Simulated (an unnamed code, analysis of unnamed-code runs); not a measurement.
# Migration in BaPdF4 (I4/mcm): V_F hop (3.1 Å), charge +1, part 4 of 4

Wanted: path and barrier of a jump of F in BaPdF4 (I4/mcm) at charge +1. The case: V_F hop (3.1 Å), in a cell of 48 host atoms with 1 F taken out.

unnamed code; plane-wave PAW DFT, r2SCAN; nudged elastic band between two relaxed defect structures at fixed charge in a uniform background.

So far, barrier forward (eV): step 4 (nudged elastic band, charge +1) 1.45.

**5. Single point at the top of the path, r2SCAN**

A single point at the top of the band gives the levels near the gap and the populations there.

This step: plane-wave PAW DFT, r2SCAN; single point of a defect supercell on a structure of the r2SCAN path.

File qp1.top.probe/input.yaml:

```yaml
crystal:
  lattice:
    - [6.18121815, 6.18121815, 0.0]
    - [-6.18121815, 6.18121815, 0.0]
    - [0.0, 0.0, 10.87948385]
  atoms:
    - { symbol: Ba, position: [-0.00187904, -0.00232074, 0.74975256] }
    - { symbol: Ba, position: [-0.00204673, 0.49632788, 0.24971442] }
    - { symbol: Ba, position: [0.49796906, 0.02151524, 0.24983502] }
[... 4 atom lines left out ...]
    - { symbol: Ba, position: [0.49796776, 0.47800538, 0.24995125] }
[... 1 atom line left out ...]
    - { symbol: Pd, position: [0.24855312, 0.74975198, 0.00206188] }
[... 1 atom line left out ...]
    - { symbol: Pd, position: [0.7475983, 0.74978517, 0.49750139] }
[... 1 atom line left out ...]
    - { symbol: Pd, position: [0.25673364, 0.74982304, 0.49093835] }
[... 1 atom line left out ...]
    - { symbol: Pd, position: [0.73932965, 0.74974902, 0.0085037] }
[... 3 atom lines left out ...]
    - { symbol: F, position: [0.49796436, 0.74975371, 0.24971026] }
[... 10 atom lines left out ...]
    - { symbol: F, position: [0.75000483, 0.91344002, 0.37194224] }
[... 3 atom lines left out ...]
    - { symbol: F, position: [0.89414256, 0.74975419, 0.1363152] }
[... 1 atom line left out ...]
    - { symbol: F, position: [0.24597154, 0.91342994, 0.12759543] }
[... 3 atom lines left out ...]
    - { symbol: F, position: [0.2459869, 0.58611335, 0.12762821] }
[... 5 atom lines left out ...]
    - { symbol: F, position: [0.7500299, 0.58609478, 0.37197391] }
total_charge: 1
basis:
  ecutwfc: 500
  xc_grid: 2
hamiltonian:
  xc: r2scan
kpoints:
  mp_grid: { grid: [1, 1, 1] }
scf:
  occupations: { method: fixed }
  max_iter: 150
output:
  forces: true
  eigenvalues: true
  eigenstates: { localisation: true }
  populations: true
  write_density: true
  write_potential: true
  volumetric_format: npy
  elf: true
checkpoint:
  write: "../qp1.top.probe.run"
  compress: false
  write_wavefunctions: false
  write_every: 100000
```

The run is started by

```bash
$ dft run input.yaml --threads 4 --pin off --max-ram 7536MiB --backend cpu --events-out ev --progress --plain --runs-dir out
```

Numbers of over 12 decimals in the logs are rounded to 6 here.

Log:

```text
[...]
Crystal: 47 atoms, lattice volume = 831.355 Å³
Basis set: ecut = 500 eV, 21055 PW (Γ), exchange–correlation on 128×128×160 points (8 copies of the dense FFT grid, shifted against one another)
Bands: 267, of which v1, the nominal top of the filled ones, is band 220 counted from 1 (219 counted from 0)
Symmetry: 1 space group operations
[...]
k-points: 1
[...]
SCF iter   1: F=—  HF=-128749.477178 eV  |F-HF|=—  |Δ(HF+E_count)|=         —  Δρ=1.82e-2  dr2=2.45e0  dr2_τ=1.95e0  ethr=1.77e-3  ⟨swp⟩=4.0  Hψ=913  notcnv=0  defer=43
[...]
SCF iter  11: F=-128749.697439 eV  HF=-128749.697439 eV  |F-HF|=7.36e-9  |Δ(HF+E_count)|=   1.98e-7  Δρ=3.21e-6  dr2=6.77e-8  dr2_τ=5.71e-9  ethr=2.27e-11  ⟨swp⟩=20.0  Hψ=2555  notcnv=0
SCF 1 converged in 11 iterations: F = -128749.697439 eV  dr2 = 6.77e-8
[...]
SCF converged after 11 iterations
[...]
[... 3 atoms left out ...]
  atom  20  F     -0.00002705    -0.00009423     0.00050630
  [... 10 atoms left out ...]
  atom  31  F     -0.00084372     0.00120382    -0.00102134
  [... 5 atoms left out ...]
  atom  37  F     -0.00105106     0.00127048     0.00116617
  [... 3 atoms left out ...]
  atom  41  F      0.00121876    -0.00117146     0.00101342
  [... 5 atoms left out ...]
  atom  47  F      0.00114344    -0.00096020    -0.00093379
  max |Σ_I F_I| component: 3.44e-3 eV/Å
--- Band table (eV) ---
[...]
--- Löwdin populations: 47 sites ---
  site symbol       q [e]
     0     Ba      8.1971
     1     Ba      8.1961
     2     Ba      8.1852
  [... 4 atoms left out ...]
     7     Ba      8.1852
  [... 3 atoms left out ...]
    11     Pd     16.5431
  [... 1 atom left out ...]
    13     Pd     16.5999
  [... 1 atom left out ...]
    15     Pd     16.5999
  [... 3 atoms left out ...]
    19      F      7.8114
  [... 10 atoms left out ...]
    30      F      7.6954
  [... 5 atoms left out ...]
    36      F      7.6953
  [... 3 atoms left out ...]
    40      F      7.6953
  [... 5 atoms left out ...]
    46      F      7.6954
  spilling = 0.007753 (of n_electrons = 440.000000)
[key lines of the parts left out:]
Free energy (F): -128749.697439 eV
Fermi energy:    5.400791 eV
```

The job ended after 9.5 s (4 threads of Intel Xeon Platinum 8488C (Sapphire Rapids), shared host; peak memory 1.4 GiB; 34 s of CPU time).

Numbers from this step:

| Property | Result |
| --- | --- |
| free energy | -128749.6974 eV |

From eigenstates.tsv, first k-point; energies on the run's zero. The participation number counts the atoms that a state is spread over, of 47; bands count from 0.

```csv
spin,band,energy (eV),occupation,participation,largest share on,share
both,214,5.091,2.00,3.4,Pd10,0.41
both,215,5.128,2.00,3.0,Pd12,0.43
both,216,5.273,2.00,5.5,Pd9,0.28
both,217,5.285,2.00,4.8,Pd11,0.31
both,218,5.375,2.00,4.8,Pd13,0.32
both,219,5.401,2.00,4.0,Pd15,0.35
both,220,5.804,0.00,4.5,Pd14,0.32
both,221,6.021,0.00,4.3,Pd16,0.33
both,222,7.224,0.00,8.2,Pd9,0.22
both,223,7.462,0.00,4.7,Pd13,0.32
both,224,7.479,0.00,6.2,Pd11,0.27
```

Under r2SCAN at the zone centre alone, the highest filled state is spread over 4 of 47 atoms, and the lowest empty one, 0.40 eV above it, is spread over 5 of 47 atoms.

Valence electrons by atom (Löwdin), nearest atoms first, with the excess over far atoms of the same element, which can also hold differences between inequivalent host sites (the log counts sites from 0):

| atom | distance from the centre (Å) | electrons | excess |
| --- | --- | --- | --- |
| F20 | 0.02 | 7.811 | 0.119 |
| Ba3 | 2.37 | 8.185 | -0.012 |
| Ba8 | 2.38 | 8.185 | -0.012 |
| F31 | 2.93 | 7.695 | 0.003 |
| F47 | 2.93 | 7.695 | 0.003 |
| F37 | 2.96 | 7.695 | 0.003 |
| F41 | 2.96 | 7.695 | 0.003 |
| Pd16 | 3.36 | 16.600 | 0.054 |

Valence density in the ac plane at fractional y = 0.750, through the centre, with atoms of Pd and F within 0.45 Å of it. It is the smooth field of the valence electrons, not physical close to the nuclei.

Ten even steps from '_' (0 e/Å³) to '@' (13 e/Å³), each cell a mean:
```
________::##%%==..______________::++**::________
__________..::..__________::::..__....__..::::__
________________________..**%%--________::####::
__________________________--==..________..----..
________________________________________________
________________________________________________
________________________________________________
____..____________....__________________________
__--##==________..++##::________________________
__==**--________..==**::________________________
____..____::--..____..__________..--==::________
________::##@@++..______________--%%@@**..______
________::**@@**..______________--##%%++..______
____..____..--..__________________::::..________
__::**==..______________________________________
__--##++..______________________________________
____....______________....______________________
____________________..**%%--____________________
____________________..==++::____________________
________________________________________..--::__
________________________________________--%%**..
________________________________________..--::__
________..==++::________________::++++::________
________--@@@@**..______________++@@@@++..______
```
Columns run along a (8.7 Å), rows up along c (10.9 Å). Atoms in or near the plane, at fractional coordinates: Pd at (0.25, 0.00), Pd at (0.75, 0.50), Pd at (0.26, 0.49), Pd at (0.74, 0.01), F at (0.09, 0.62), F at (0.50, 0.25), F at (0.10, 0.36), F at (0.58, 0.88), F at (0.90, 0.88), F at (0.41, 0.62), F at (0.89, 0.14).

ELF in the ac plane at fractional y = 0.750, through the centre, with atoms of Pd and F within 0.45 Å of it. It is the smooth field of the valence electrons, not physical close to the nuclei.

Ten even steps from '_' (0.00) to '@' (0.81), each cell a mean:
```
..__::==********++--..__--==--::--++**==::--==--
==__..::==****++--..__--%%@@%%##::====::**%%@@@@
##..____........______++@@%%**@@**..__==@@####@@
++..__________________==%%@@@@@@**..__++@@@@@@%%
..____________________..==##%%##--____::**%%##==
__________________________..::..________..::..__
__::====::______::====::________________________
++%%@@@@**..__--##@@@@%%==____________________..
%%@@##@@%%::__==@@%%##@@##::__________________--
@@@@##%%**....::%%%%%%@@##..__..::::::::..____--
**%%%%++::==##----**%%%%--__..--**####**==::__..
__....::++++==++==::..::____::==**====**++--..__
__....::++++==++++::______..--==****++**++--..__
==##%%**::--##==..__________..--++**##++--::____
%%@@##%%##::::..______..________..........____::
%%@@##%%@@--______..--++**==..________________::
==%%@@@@##--______==%%@@@@@@++..________________
__::====::______..**@@%%##@@%%--__________..____
__________________++@@@@%%@@##--______--**##**--
--________________..**%%%%##++..____..##@@@@@@%%
**____________________::--::______....**@@**%%@@
==____..::------::..____________..==----%%%%@@@@
____::==**######==--..________::==**++--::==++--
____::==**==--++++--::______..++##====##==..____
```
Columns run along a (8.7 Å), rows up along c (10.9 Å). Atoms in or near the plane, at fractional coordinates: Pd at (0.25, 0.00), Pd at (0.75, 0.50), Pd at (0.26, 0.49), Pd at (0.74, 0.01), F at (0.09, 0.62), F at (0.50, 0.25), F at (0.10, 0.36), F at (0.58, 0.88), F at (0.90, 0.88), F at (0.41, 0.62), F at (0.89, 0.14).

Electrostatic potential energy in the ac plane at fractional y = 0.750, through the centre, with atoms of Pd and F within 0.45 Å of it. With pseudopotentials it is smooth inside the atoms' cores, unlike the true potential.

Ten even steps from '0' (-48 eV) to '9' (12 eV), each cell a mean:
```
999840026999998720027899
999975468999854675576448
999999899999621389984115
999999999999833699997337
999999999999999999999999
999999999999999999999999
999999999999999999999999
986899999768999999999999
831389996214999999999999
831378886214999988789999
987764246779999862247999
999830004899999730015999
999830004899999730016999
997763246899999974468999
941268888999999998899999
941279999999999999999999
986799999996689999999999
999999999962149999999999
999999999983259999999999
999999999998899999996448
999999999999999999983126
999987789999999876675348
999852147999998731137899
999730015899998610016899
```
Columns run along a (8.7 Å; values clipped at the 3rd and 97th percentile), rows up along c (10.9 Å). Atoms in or near the plane, at fractional coordinates: Pd at (0.25, 0.00), Pd at (0.75, 0.50), Pd at (0.26, 0.49), Pd at (0.74, 0.01), F at (0.09, 0.62), F at (0.50, 0.25), F at (0.10, 0.36), F at (0.58, 0.88), F at (0.90, 0.88), F at (0.41, 0.62), F at (0.89, 0.14).

The distance between the highest filled and the lowest empty level goes from 0.32 eV at the start to 0.40 eV at the top.

**6. What came out**

```yaml
barrier_forward: 1.45 eV
barrier_backward: 1.45 eV
end_less_start: 0.00 eV
hop_length: 2.97 Å
band_iterations_as_the_log_counts_them: 5
```

The top of the band lies 1.45 eV above the start and 1.45 eV above the end, which are alike in energy and neighbours. With an assumed prefactor of 1e13 per second it gives one hop a second along this one path at about 560 K; whether such hops link up through the crystal wasn't checked. The order of the top as a saddle was not checked for all atoms, so a bent path could be lower. No image-charge correction is applied; it largely cancels along a path if the charge stays localised alike. Keep in mind: sampling at the zone centre alone can move energies of charged and open-shell states by tenths of an eV or more in cells of this size; periodic copies of the defect are only 8.7 Å apart; spin–orbit coupling, which can matter with heavy atoms, is left out.

[Logs are printed without paths, hosts, clocks, repeated set-up lines and the standing remarks that a program may print on its own settings, such as how far it seeks lower states.]

[Hosts, paths, dates, database ids (printed as entryN), source tags and the programs' standing remarks are cut or masked in the printed files.]
